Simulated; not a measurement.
# C_O in Li3VO4 (Pmn2_1), charge 0

How does the lattice of Li3VO4 (Pmn2_1) respond to C_O at charge 0, and which states lie at the filling edge? The model is a cell of 64 host atoms with 1 O taken out and 1 C put in.

Calculated with an electronic-structure code; plane-wave PAW DFT, PBEsol; relaxation and single points of a defect supercell.

## Step 1: Set-up

The cell holds 64 atoms: 24 Li, 8 V, 31 O and 1 C. Cell: a = 9.648 Å, b = 9.648 Å, c = 9.648 Å, α = 98.7°, β = 111.7°, γ = 118.7°. It derives from Li3VO4 (space group Pmn2_1). Nearest the centre at fractional (0.645, 0.668, 0.702): C52 at 0.00 Å, V32 at 1.72 Å, Li10 at 1.96 Å, Li16 at 1.98 Å, Li24 at 1.98 Å, O61 at 2.77 Å, O56 at 2.82 Å, O47 at 2.83 Å.

The host's dielectric constants go in as inputs: (3.25, 3.13, 3.33) for the electrons alone, (6.65, 6.29, 7.70) with the ions, computed on the host (DFPT, PBEsol).

The cell's shortest repeat is 9.6 Å.

Spin is on, and the cell's moment is fixed at 2 μB.

## Step 2: Geometry, PBEsol

Each atom starts 0.05 Å or so off its site in a random direction. Forces are taken at the zone centre alone. The moment is locked at 2 μB to get this spin state; other moments, where tried, are runs of their own.

The input, q0_M2.relax/input.yaml:

```yaml
crystal:
  lattice:
    - [-6.28601233, 5.41796059, 4.92165774]
    - [6.28601233, -5.41796059, 4.92165774]
    - [6.28601233, 5.41796059, -4.92165774]
  atoms:
    - { symbol: Li, position: [0.33914451, 0.12883346, 0.45779917] }
    - { symbol: Li, position: [0.33914451, 0.62883346, 0.95779917] }
    - { symbol: Li, position: [0.83914451, 0.12883346, 0.95779917] }
    - { symbol: Li, position: [0.83914451, 0.62883346, 0.45779917] }
    - { symbol: Li, position: [0.4210343, 0.38134534, 0.29220083] }
    - { symbol: Li, position: [0.4210343, 0.88134534, 0.79220083] }
    - { symbol: Li, position: [0.9210343, 0.38134534, 0.79220083] }
    - { symbol: Li, position: [0.9210343, 0.88134534, 0.29220083] }
    - { symbol: Li, position: [0.4210343, 0.12883346, 0.03968896] }
    - { symbol: Li, position: [0.4210343, 0.62883346, 0.53968896] }
    - { symbol: Li, position: [0.9210343, 0.12883346, 0.53968896] }
    - { symbol: Li, position: [0.9210343, 0.62883346, 0.03968896] }
    - { symbol: Li, position: [0.33914451, 0.38134534, 0.71031104] }
    - { symbol: Li, position: [0.33914451, 0.88134534, 0.21031104] }
    - { symbol: Li, position: [0.83914451, 0.38134534, 0.21031104] }
    - { symbol: Li, position: [0.83914451, 0.88134534, 0.71031104] }
    - { symbol: Li, position: [0.08861849, 0.25533769, 0.33328079] }
    - { symbol: Li, position: [0.08861849, 0.75533769, 0.83328079] }
    - { symbol: Li, position: [0.58861849, 0.25533769, 0.83328079] }
    - { symbol: Li, position: [0.58861849, 0.75533769, 0.33328079] }
    - { symbol: Li, position: [0.1720569, 0.25533769, 0.91671921] }
    - { symbol: Li, position: [0.1720569, 0.75533769, 0.41671921] }
    - { symbol: Li, position: [0.6720569, 0.25533769, 0.41671921] }
    - { symbol: Li, position: [0.6720569, 0.75533769, 0.91671921] }
    - { symbol: V, position: [0.08546861, 0.0005266, 0.08494202] }
    - { symbol: V, position: [0.08546861, 0.5005266, 0.58494202] }
    - { symbol: V, position: [0.58546861, 0.0005266, 0.58494202] }
    - { symbol: V, position: [0.58546861, 0.5005266, 0.08494202] }
    - { symbol: V, position: [0.16558458, 0.0005266, 0.66505798] }
    - { symbol: V, position: [0.16558458, 0.5005266, 0.16505798] }
    - { symbol: V, position: [0.66558458, 0.0005266, 0.16505798] }
    - { symbol: V, position: [0.66558458, 0.5005266, 0.66505798] }
    - { symbol: O, position: [0.2151926, 0.1676592, 0.27234667] }
    - { symbol: O, position: [0.2151926, 0.6676592, 0.77234667] }
    - { symbol: O, position: [0.7151926, 0.1676592, 0.77234667] }
    - { symbol: O, position: [0.7151926, 0.6676592, 0.27234667] }
    - { symbol: O, position: [0.41314872, 0.32682813, 0.08632059] }
    - { symbol: O, position: [0.41314872, 0.82682813, 0.58632059] }
    - { symbol: O, position: [0.91314872, 0.32682813, 0.58632059] }
    - { symbol: O, position: [0.91314872, 0.82682813, 0.08632059] }
    - { symbol: O, position: [0.2151926, 0.44284594, 0.5475334] }
    - { symbol: O, position: [0.2151926, 0.94284594, 0.0475334] }
    - { symbol: O, position: [0.7151926, 0.44284594, 0.0475334] }
    - { symbol: O, position: [0.7151926, 0.94284594, 0.5475334] }
    - { symbol: O, position: [0.14531253, 0.44284594, 0.97765333] }
    - { symbol: O, position: [0.14531253, 0.94284594, 0.47765333] }
    - { symbol: O, position: [0.64531253, 0.44284594, 0.47765333] }
    - { symbol: O, position: [0.64531253, 0.94284594, 0.97765333] }
    - { symbol: O, position: [0.14531253, 0.1676592, 0.7024666] }
    - { symbol: O, position: [0.14531253, 0.6676592, 0.2024666] }
    - { symbol: O, position: [0.64531253, 0.1676592, 0.2024666] }
    - { symbol: O, position: [0.64531253, 0.6676592, 0.7024666] }
    - { symbol: O, position: [0.37002559, 0.05452164, 0.81550395] }
    - { symbol: O, position: [0.37002559, 0.55452164, 0.31550395] }
    - { symbol: O, position: [0.87002559, 0.05452164, 0.31550395] }
    - { symbol: O, position: [0.87002559, 0.55452164, 0.81550395] }
    - { symbol: O, position: [0.48901769, 0.05452164, 0.43449605] }
    - { symbol: O, position: [0.48901769, 0.55452164, 0.93449605] }
    - { symbol: O, position: [0.98901769, 0.05452164, 0.93449605] }
    - { symbol: O, position: [0.98901769, 0.55452164, 0.43449605] }
    - { symbol: O, position: [0.49050753, 0.32682813, 0.66367941] }
    - { symbol: O, position: [0.49050753, 0.82682813, 0.16367941] }
    - { symbol: O, position: [0.99050753, 0.32682813, 0.16367941] }
    - { symbol: O, position: [0.99050753, 0.82682813, 0.66367941] }
  supercell: [1, 1, 1]
  defects: [{ substitution: { at: 51, symbol: C } }]
basis:
  ecutwfc: 420
  xc_grid: 2
hamiltonian:
  xc: pbesol
kpoints:
  mp_grid: { grid: [1, 1, 1] }
magnetization:
  spin_polarized: true
  initial_magnetization: 2
  spin_locking: { lock_magnetization: hard }
scf:
  occupations: { method: fixed }
  max_iter: 80
output:
  forces: true
  charged_corrections: { epsilon: [3.25, 3.13, 3.33], static_epsilon: [6.65, 6.29, 7.7] }
relax:
  f_tol: 0.02
  max_steps: 80
  random_displacement: { amplitude: 0.05, seed: 8669 }
checkpoint:
  write: "../q0_M2.relax.run"
  compress: false
  write_wavefunctions: true
  write_every: 100000
```

The run is started by

```
dft run input.yaml --threads 2 --pin off --max-ram 3768MiB --backend cpu --events-out ev --progress --plain --runs-dir out
```

Numbers of over 12 decimals in the logs are rounded to 6 here.

What it wrote:

```text
[... repeated set-up lines and file paths are left out, and long positions are rounded to six places ...]
Engine: dft, aarch64-unknown-linux-gnu
Pseudopotentials: kind: paw
Pseudopotential: Li, paw, valence charge 3, recommended cutoff 420 eV (normal), Li.paw
Pseudopotential: V, paw, valence charge 13, recommended cutoff 420 eV (normal), V.paw
Pseudopotential: O, paw, valence charge 6, recommended cutoff 420 eV (normal), O.paw
Pseudopotential: C, paw, valence charge 4, recommended cutoff 420 eV (normal), C.paw
Functional definition: PBEsol
  exchange = pbesol_x
  correlation = pbesol_c
Crystal: 64 atoms, lattice volume = 670.475 Å³
Basis set: ecut = 420 eV, 13091 PW (Γ), exchange–correlation on 144×144×144 points (8 copies of the dense FFT grid, shifted against one another)
Bands: 248, of which v1, the nominal top of the filled ones, is band 183 counted from 1 (182 counted from 0)
Symmetry: 1 space group operations
k-points: 1
Non-local potential: Li, projectors of the file, l = 0: 3, l = 1: 2, l = 2: 1
Non-local potential: V, projectors of the file, l = 0: 3, l = 1: 2, l = 2: 3, l = 3: 1
Non-local potential: O, projectors of the file, l = 0: 2, l = 1: 2, l = 2: 1
Non-local potential: C, projectors of the file, l = 0: 2, l = 1: 2, l = 2: 1
PAW form: soft (Blöchl's): semilocal exchange-correlation on the pseudo side does not see the compensation charge
PAW frozen core: V, regenerated for the run's functional, and the local potential with it (the file was generated under x = pbe(κ = 0.804, μ = 0.219515), c = pbe(β = 0.066725))
PAW frozen core: O, regenerated for the run's functional, and the local potential with it (the file was generated under x = pbe(κ = 0.804, μ = 0.219515), c = pbe(β = 0.066725))
PAW frozen core: C, regenerated for the run's functional, and the local potential with it (the file was generated under x = pbe(κ = 0.804, μ = 0.219515), c = pbe(β = 0.066725))
PAW one-centre angular grid: Li, 110 points (default); XC on 64 Gauss nodes
PAW one-centre angular grid: V, 590 points (default); XC on 64 Gauss nodes
PAW one-centre angular grid: O, 110 points (default); XC on 64 Gauss nodes
PAW one-centre angular grid: C, 110 points (default); XC on 64 Gauss nodes
Initial density: superposition of atomic densities (chi_scale 0.1, normalization cell, long waves kept (reshape's long-wave potential 0.30 eV rms))
Starting moments: Σ|m| = 2 μB on 64 of 64 sites
Initial wavefunctions: pseudopotential atomic-orbital guess
Functional: x = pbesol(κ = 0.804, μ = 0.123457), c = pbesol(β = 0.046)
SCF iter   1: F=—  HF=-45668.331322 eV  |F-HF|=—  |Δ(HF+E_count)|=         —  Δρ=5.85e-2 (↑5.30e-2 ↓5.85e-2)  dr2=1.43e2  dr2_m=3.93e-1  M=2.000 μB ∫|m|=2.078 μB  β_m=0.30  ethr=3.10e-3  ⟨swp⟩=5.0  Hψ=1328  notcnv=0  defer=124
preconditioner: auto → Resta (q_TF=auto, 2.466 Å⁻¹)  ε∞=5.1  [insulator: Δε(μ)=0.019 eV  Ē_g=11.324 eV  n_scr=170 (ndim 8)  ℏωp=22.9 eV  f_vac=0.000  ε∞_Penn≈5.1]
spin=Collinear: Resta preconditioning applied to the charge; magnetization (m = ρ↑ − ρ↓) channel mixes plain (no charge-response kernel on spin).
SCF iter   2: F=—  HF=-45653.685672 eV  |F-HF|=—  |Δ(HF+E_count)|=    1.46e1  Δρ=3.14e-2 (↑2.96e-2 ↓3.14e-2)  dr2=2.18e1  dr2_m=6.93e-1  M=2.000 μB ∫|m|=2.201 μB  β_m=0.29  ethr=3.10e-3  ⟨swp⟩=3.0  Hψ=895  notcnv=0  defer=126
SCF iter   3: F=—  HF=-45651.235962 eV  |F-HF|=—  |Δ(HF+E_count)|=    2.45e0  Δρ=1.88e-2 (↑1.66e-2 ↓1.88e-2)  dr2=7.26e0  dr2_m=3.92e-1  M=2.000 μB ∫|m|=2.178 μB  β_m=0.44  ethr=3.10e-3  ⟨swp⟩=3.0  Hψ=825  notcnv=0  defer=117
SCF iter   4: F=—  HF=-45650.888279 eV  |F-HF|=—  |Δ(HF+E_count)|=   3.48e-1  Δρ=9.64e-3 (↑9.64e-3 ↓9.18e-3)  dr2=2.66e0  dr2_m=6.25e-2  M=2.000 μB ∫|m|=2.131 μB  β_m=0.46  ethr=1.98e-3  ⟨swp⟩=2.5  Hψ=590  notcnv=0  defer=121
SCF iter   5: F=—  HF=-45650.851834 eV  |F-HF|=—  |Δ(HF+E_count)|=   3.64e-2  Δρ=4.94e-3 (↑4.87e-3 ↓4.94e-3)  dr2=6.25e-1  dr2_m=1.33e-2  M=2.000 μB ∫|m|=2.125 μB  β_m=0.45  ethr=7.26e-4  ⟨swp⟩=2.5  Hψ=824  notcnv=0  defer=123
SCF iter   6: F=—  HF=-45650.856844 eV  |F-HF|=—  |Δ(HF+E_count)|=   5.01e-3  Δρ=2.79e-3 (↑2.32e-3 ↓2.79e-3)  dr2=1.82e-1  dr2_m=5.61e-3  M=2.000 μB ∫|m|=2.129 μB  β_m=0.51  ethr=1.71e-4  ⟨swp⟩=2.5  Hψ=695  notcnv=0  defer=126
SCF iter   7: F=—  HF=-45650.880235 eV  |F-HF|=—  |Δ(HF+E_count)|=   2.34e-2  Δρ=1.38e-3 (↑1.25e-3 ↓1.38e-3)  dr2=4.90e-2  dr2_m=1.86e-3  M=2.000 μB ∫|m|=2.123 μB  β_m=0.55  ethr=4.98e-5  ⟨swp⟩=2.5  Hψ=640  notcnv=0  defer=126
SCF iter   8: F=—  HF=-45650.893144 eV  |F-HF|=—  |Δ(HF+E_count)|=   1.29e-2  Δρ=6.67e-4 (↑6.15e-4 ↓6.67e-4)  dr2=1.11e-2  dr2_m=4.48e-4  M=2.000 μB ∫|m|=2.114 μB  β_m=0.58  ethr=1.34e-5  ⟨swp⟩=3.0  Hψ=666  notcnv=0  defer=126
SCF iter   9: F=—  HF=-45650.897517 eV  |F-HF|=—  |Δ(HF+E_count)|=   4.37e-3  Δρ=5.31e-4 (↑5.31e-4 ↓4.76e-4)  dr2=8.02e-3  dr2_m=1.15e-4  M=2.000 μB ∫|m|=2.109 μB  β_m=0.49  ethr=3.04e-6  ⟨swp⟩=2.0  Hψ=744  notcnv=0  defer=126
SCF iter  10: F=—  HF=-45650.897002 eV  |F-HF|=—  |Δ(HF+E_count)|=   5.15e-4  Δρ=1.64e-4 (↑1.64e-4 ↓1.55e-4)  dr2=7.57e-4  dr2_m=4.36e-5  M=2.000 μB ∫|m|=2.107 μB  β_m=0.65  ethr=2.19e-6  ⟨swp⟩=2.0  Hψ=638  notcnv=0  defer=126
SCF iter  11: F=—  HF=-45650.897272 eV  |F-HF|=—  |Δ(HF+E_count)|=   2.70e-4  Δρ=1.22e-4 (↑1.11e-4 ↓1.22e-4)  dr2=3.89e-4  dr2_m=4.14e-6  M=2.000 μB ∫|m|=2.106 μB  β_m=0.57  ethr=2.07e-7  ⟨swp⟩=2.0  Hψ=628  notcnv=0  defer=126
SCF iter  12: F=—  HF=-45650.897242 eV  |F-HF|=—  |Δ(HF+E_count)|=   3.02e-5  Δρ=5.11e-5 (↑4.96e-5 ↓5.11e-5)  dr2=8.52e-5  dr2_m=2.21e-6  M=2.000 μB ∫|m|=2.105 μB  β_m=0.59  ethr=1.06e-7  ⟨swp⟩=2.0  Hψ=670  notcnv=0  defer=126
SCF iter  13: F=—  HF=-45650.897248 eV  |F-HF|=—  |Δ(HF+E_count)|=   6.68e-6  Δρ=3.44e-5 (↑3.19e-5 ↓3.44e-5)  dr2=3.59e-5  dr2_m=4.18e-7  M=2.000 μB ∫|m|=2.105 μB  β_m=0.57  ethr=2.33e-8  ⟨swp⟩=2.0  Hψ=670  notcnv=0  defer=126
SCF iter  14: F=—  HF=-45650.897249 eV  |F-HF|=—  |Δ(HF+E_count)|=   3.01e-7  Δρ=1.80e-5 (↑1.78e-5 ↓1.80e-5)  dr2=1.13e-5  dr2_m=1.20e-7  M=2.000 μB ∫|m|=2.105 μB  β_m=0.63  ethr=9.82e-9  ⟨swp⟩=2.0  Hψ=566  notcnv=0  defer=126
SCF iter  15: F=—  HF=-45650.897251 eV  |F-HF|=—  |Δ(HF+E_count)|=   2.02e-6  Δρ=1.87e-5 (↑1.87e-5 ↓1.86e-5)  dr2=1.09e-5  dr2_m=4.23e-8  M=2.000 μB ∫|m|=2.105 μB  β_m=0.47  ethr=2.73e-9  ⟨swp⟩=3.0  Hψ=1172  notcnv=0
SCF iter  16: F=-45650.897249 eV  HF=-45650.897249 eV  |F-HF|=4.47e-7  |Δ(HF+E_count)|=   1.16e-6  Δρ=5.76e-6 (↑4.58e-6 ↓5.76e-6)  dr2=7.92e-7  dr2_m=1.69e-8  M=2.000 μB ∫|m|=2.105 μB  ethr=2.73e-9  ⟨swp⟩=1.0  Hψ=1180  notcnv=0
SCF 1 converged in 16 iterations: F = -45650.897249 eV  dr2 = 7.92e-7
  greatest PAW one-centre occupation: 1.000 electrons in one spin orbital (limit 2), on the Li atom at site 9 (counted from 0), in its partial waves of l = 0
relax step   1: F+E_penalty+E_count = -45650.89724895 eV  Δ(F+E_penalty+E_count) = +0.000e0 eV  max|allowed force component| = 4.732e0 eV/Å  Δτ_max = 0.0000 Å  (16 SCF iters, dr2 threshold 1.00e-5 eV, accepted)
[... the SCF cycles and remarks between the steps are left out from here to the last step ...]
relax step   2: F+E_penalty+E_count = -45652.28047385 eV  Δ(F+E_penalty+E_count) = -1.383e0 eV  max|allowed force component| = 2.216e0 eV/Å  Δτ_max = 0.1232 Å  (8 SCF iters, dr2 threshold 1.00e-4 eV, accepted)
relax step   3: F+E_penalty+E_count = -45652.78758480 eV  Δ(F+E_penalty+E_count) = -5.071e-1 eV  max|allowed force component| = 2.465e-1 eV/Å  Δτ_max = 0.1299 Å  (8 SCF iters, dr2 threshold 1.00e-4 eV, accepted)
relax step   4: F+E_penalty+E_count = -45652.79556529 eV  Δ(F+E_penalty+E_count) = -7.980e-3 eV  max|allowed force component| = 1.434e-1 eV/Å  Δτ_max = 0.0269 Å  (8 SCF iters, dr2 threshold 3.80e-6 eV, accepted)
relax step   5: F+E_penalty+E_count = -45652.79968809 eV  Δ(F+E_penalty+E_count) = -4.123e-3 eV  max|allowed force component| = 7.284e-3 eV/Å  Δτ_max = 0.0097 Å  (7 SCF iters, dr2 threshold 1.29e-6 eV, accepted)
iter 1 solved again at ethr=2.75e-10 eV; its pass at ethr=3.10e-3 eV (dr2=1.01e-6 eV) is discarded
SCF iter   1: F=—  HF=-45652.799689 eV  |F-HF|=—  |Δ(HF+E_count)|=         —  Δρ=6.16e-6 (↑5.63e-6 ↓6.16e-6)  dr2=1.01e-6  dr2_m=1.26e-8  M=2.000 μB ∫|m|=2.093 μB  β_m=0.30  ethr=2.75e-10  ⟨swp⟩=1.0  Hψ=1132  notcnv=0  defer=110
SCF iter   2: F=—  HF=-45652.799689 eV  |F-HF|=—  |Δ(HF+E_count)|=   5.94e-8  Δρ=2.80e-6 (↑2.68e-6 ↓2.80e-6)  dr2=2.12e-7  dr2_m=7.59e-9  M=2.000 μB ∫|m|=2.093 μB  β_m=0.29  ethr=2.75e-10  ⟨swp⟩=2.0  Hψ=675  notcnv=0  defer=110
SCF iter   3: F=—  HF=-45652.799689 eV  |F-HF|=—  |Δ(HF+E_count)|=   1.28e-8  Δρ=2.06e-6 (↑1.79e-6 ↓2.06e-6)  dr2=1.12e-7  dr2_m=4.77e-9  M=2.000 μB ∫|m|=2.093 μB  β_m=0.65  ethr=2.73e-11  ⟨swp⟩=3.0  Hψ=888  notcnv=0
SCF iter   4: F=-45652.799689 eV  HF=-45652.799689 eV  |F-HF|=4.68e-8  |Δ(HF+E_count)|=   4.95e-8  Δρ=1.49e-6 (↑1.49e-6 ↓1.40e-6)  dr2=6.15e-8  dr2_m=4.28e-10  M=2.000 μB ∫|m|=2.093 μB  ethr=2.73e-11  ⟨swp⟩=3.0  Hψ=1062  notcnv=0
SCF 6 converged in 4 iterations: F = -45652.799689 eV  dr2 = 6.15e-8
relax step   6: F+E_penalty+E_count = -45652.79968873 eV  Δ(F+E_penalty+E_count) = -6.481e-7 eV  max|allowed force component| = 7.341e-3 eV/Å  Δτ_max = 0.0000 Å  (4 SCF iters, accepted)
NSCF: frozen V_eff on 1 k-points
the band table was solved once a step of the walk had ended and its energy, with any forces and stress, was formed, with the checks that follow a solve (2092 applications of the Hamiltonian). They found nothing against the state; [...]
SCF converged after 4 iterations
Magnetization: 2.0000 μB (184.0000 up, 182.0000 down)
Absolute magnetization: 2.1163 μB (∫|ρ↑−ρ↓|, with the PAW one-centre terms)
Spin contamination: 0.0101 ħ² per cell (⟨S²⟩ above its minimum at these occupations)
Per-site moments (μB) at R_I (Å): [(0.000293944, 0.793113), (3.296003495785099e-5, 0.801149), (1.4368341848540883e-5, 0.800923), [... 61 left out ...]
Free energy (F): -45652.799689 eV
Harris-Foulkes:  -45652.799689 eV  (|F-HF|=4.68e-8)
Internal energy: -45652.799689 eV  (E = F + TS)
E sigma→0 (E₀):  -45652.799689 eV
Fermi energy:    4.535779 (↑ 4.333887, ↓ 4.535779) eV
--- Per-component energies (eV) ---
  E_band       = -4896.370639
  E_kinetic    = 8745.716662
  E_local      = -28954.342964  (includes V_loc(G=0)·N_el)
  E_nonlocal   = 342.037635
  E_hartree    = 11263.969515
  E_xc         = -3606.616172
  E_vxc        = -4618.856297  (∫ρ·V_xc dr)
  E_paw        = -13958.728391  (= ΣΔE_a)
  E_vpaw       = -2938.949797  (= ΣTr[D̂ρ^β])
  E_aug_tail   = 0.078954  (compensation charges beyond the density's cutoff)
  E_ewald      = -19487.227387
  E_core_change = 2.312458  (= ΣΔE_core)
  E_smearing   = -0.000000  (= −TS)
  E_closure    = 0.000000  (closes the sum)
  Σ components = -45652.799689   (vs F -45652.799689, Δ=0.00e0)
--- Forces (eV/Å), atoms counted from 1 ---
  atom   1  Li     0.00153607    -0.00094793     0.00093525
  atom   2  Li    -0.00016071     0.00060115     0.00284675
  [... 7 atoms left out ...]
  atom  10  Li    -0.00095227     0.00382951    -0.00032187
  [... 2 atoms left out ...]
  atom  13  Li    -0.00040073     0.00145760     0.00065266
  [... 2 atoms left out ...]
  atom  16  Li     0.00121952    -0.00094367    -0.00191657
  [... 7 atoms left out ...]
  atom  24  Li    -0.00304938    -0.00348444    -0.00002329
  [... 7 atoms left out ...]
  atom  32  V     -0.00108311    -0.00016305    -0.00734050
  [... 14 atoms left out ...]
  atom  47  O     -0.00181871    -0.00125230     0.00177701
  [... 4 atoms left out ...]
  atom  52  C      0.00424612    -0.00211166    -0.00171861
  [... 3 atoms left out ...]
  atom  56  O      0.00163031     0.00289808     0.00285195
  [... 4 atoms left out ...]
  atom  61  O     -0.00084537     0.00191490     0.00403766
  [... 2 atoms left out ...]
  atom  64  O      0.00068899    -0.00034453     0.00456404
  max |Σ_I F_I| component: 3.93e-5 eV/Å
--- Band table (eV) ---
  k-point 0 ↑: bands = ["-59.7582", "-59.7538", "-59.7516", "-59.7513", [... 240 left out ...] "13.7981", "13.9033", "13.9661", "14.1192"]
  k-point 0 ↓: bands = ["-59.7583", "-59.7507", "-59.7489", "-59.7471", [... 240 left out ...] "13.8706", "13.9484", "14.0172", "14.1781"]
--- Relaxed structure (6 steps of the walk, 6 accepted, 0 SCFs on fresh bases) ---
  F+E_penalty+E_count = -45652.79968873 eV   max|allowed force component| = 7.341e-3 eV/Å
  atoms:
    - { symbol: Li, position: [0.333387, 0.122277, 0.453957] }
    - { symbol: Li, position: [0.337506, 0.628645, 0.957372] }
    [... 7 atoms left out ...]
    - { symbol: Li, position: [0.405452, 0.630467, 0.530692] }
    [... 2 atoms left out ...]
    - { symbol: Li, position: [0.345097, 0.384381, 0.709522] }
    [... 2 atoms left out ...]
    - { symbol: Li, position: [0.853317, 0.903276, 0.712288] }
    [... 7 atoms left out ...]
    - { symbol: Li, position: [0.670772, 0.763973, 0.931117] }
    [... 7 atoms left out ...]
    - { symbol: V, position: [0.667727, 0.477842, 0.660132] }
    [... 14 atoms left out ...]
    - { symbol: O, position: [0.645673, 0.435503, 0.470832] }
    [... 4 atoms left out ...]
    - { symbol: C, position: [0.644904, 0.660960, 0.703707] }
    [... 3 atoms left out ...]
    - { symbol: O, position: [0.877045, 0.549432, 0.818022] }
    [... 4 atoms left out ...]
    - { symbol: O, position: [0.487262, 0.313440, 0.662352] }
    [... 2 atoms left out ...]
    - { symbol: O, position: [0.990423, 0.828200, 0.663927] }
```

Run time: 1.8 min. Hardware: 2 threads of Arm Neoverse V1, shared host; peak memory 1.4 GiB.

Step by step:

| step | energy less that of the first step (eV) | largest force component (eV/Å) |
| --- | --- | --- |
| 1 | 0.0000 | 4.7318 |
| 2 | -1.3832 | 2.2160 |
| 3 | -1.8903 | 0.2465 |
| 4 | -1.8983 | 0.1434 |
| 5 | -1.9024 | 0.0073 |
| 6 | -1.9024 | 0.0073 |

The atoms that moved most (Å, from the sites as typed, ahead of the random displacement, the mean shift of all atoms taken out):

| atom | dx | dy | dz | length |
| --- | --- | --- | --- | --- |
| V32 | -0.185 | 0.112 | -0.075 | 0.228 |
| Li16 | 0.063 | -0.028 | 0.170 | 0.183 |
| Li24 | 0.155 | 0.028 | -0.033 | 0.161 |
| Li10 | 0.054 | -0.138 | -0.022 | 0.150 |
| O61 | -0.070 | 0.051 | -0.073 | 0.114 |
| O56 | -0.058 | 0.083 | -0.001 | 0.101 |
| O47 | -0.089 | 0.008 | 0.001 | 0.089 |
| O38 | 0.023 | -0.061 | 0.010 | 0.066 |

The largest force component ends at 0.0073 eV/Å, within the tolerance of 0.02 eV/Å. The energy fell by 1.90 eV, counted from the randomly displaced start.

Neighbours of C52 at the end:

| atom | distance (Å) |
| --- | --- |
| V32 | 1.888 |
| Li10 | 2.136 |
| Li24 | 2.136 |
| Li16 | 2.197 |
| O61 | 2.823 |
| O56 | 2.870 |
| Li13 | 2.873 |
| O47 | 2.886 |

(Part 1 of 2 ends here.)

[Logs are printed without paths, hosts, clocks, repeated set-up lines and the standing remarks that a program may print on its own settings, such as how far it seeks lower states.]

[Hosts, paths, dates, database ids (printed as entryN), source tags and the programs' standing remarks are cut or masked in the printed files.]

[A defect's name tells the site on which it was built; relaxed atoms can leave that site.]

[For some hosts the program warned that the k-mesh of the response run may be too coarse for force constants and the static dielectric constant; such warnings are not shown here.]
